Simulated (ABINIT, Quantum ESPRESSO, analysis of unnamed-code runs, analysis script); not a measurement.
Entries from a set of simulations; values are calculated unless marked as measured.

### Where Al_i (6-fold void) puts its levels in AlH3 (R-3c) (Quantum ESPRESSO)

The cell holds 65 atoms: 17 Al and 48 H. Cell: a = 9.315 Å, b = 9.315 Å, c = 9.315 Å, α = 55.6°, β = 55.6°, γ = 55.6°. It derives from AlH3 (space group R-3c). Nearest the centre at fractional (0.091, 0.091, 0.091): Al65 at 0.07 Å, H15 at 1.72 Å, H22 at 1.72 Å, H37 at 1.72 Å, H19 at 1.80 Å, H16 at 1.80 Å, H36 at 1.80 Å, Al2 at 2.63 Å.

| Property | Result |
| --- | --- |
| method | Quantum ESPRESSO plane-wave DFT, PBEsol, GBRV 1.5 PBEsol potentials; relaxation of all atoms of a defect supercell (and 4 further levels or steps) |
| program | Quantum ESPRESSO 7.5 and analysis script |
| settings of one run | k points one point (1/4, 1/4, 1/4), cutoff 544.228 eV, 54 bands, potential files Al: al_pbesol_v1.uspp.F.UPF, H: h_pbesol_v1.4.uspp.F.UPF, valence Al: 3.0, H: 1.0 e, potential kinds Al: us, H: us, pp set GBRV 1.5 PBEsol, ecut scale 0.9, cell from relaxed with Quantum ESPRESSO at this level in an earlier run |
| cost | 8 runs, 19 min in all on 4 MPI ranks of Arm Neoverse V2, shared host (the runs of this entry) |
| notes | The program’s warnings: negative rho and the system is metallic, specify occupations. Of the steps between neighbouring charges, (+2/+1) (2.62 eV) and (+1/0) (3.47 eV) lie outside the gap. Where such a step puts a carrier into a host band, it costs more at these k-points than at the band edge (no band-filling term is applied), and its value means little; where the carrier stays bound, the too small gap or a large relaxation puts the step outside. Limits: periodic copies of the defect are only 8.7 Å apart; PBEsol makes the gap too small and tends to spread out bound carriers; force components of up to 0.12 eV/Å remain in a run at the final settings. |
| gap of the host | 2.31 eV |
| formation energy at charge plus 3, Fermi level at the valence top, the exchanged atoms from their elements | -4.14 eV |

With Quantum ESPRESSO, Al_i (6-fold void) has (+3/+2) at 2.24 eV from the valence top, in doubt (see the remarks), in a gap of 2.31 eV (charges 0 to +3 were run). The largest correction, 2.280 eV at charge +3, is 1.851 eV from the point charge and 0.429 eV from the shift.

[Hosts, paths, dates, database ids (printed as entryN), source tags and the programs' standing remarks are cut or masked in the printed files.]
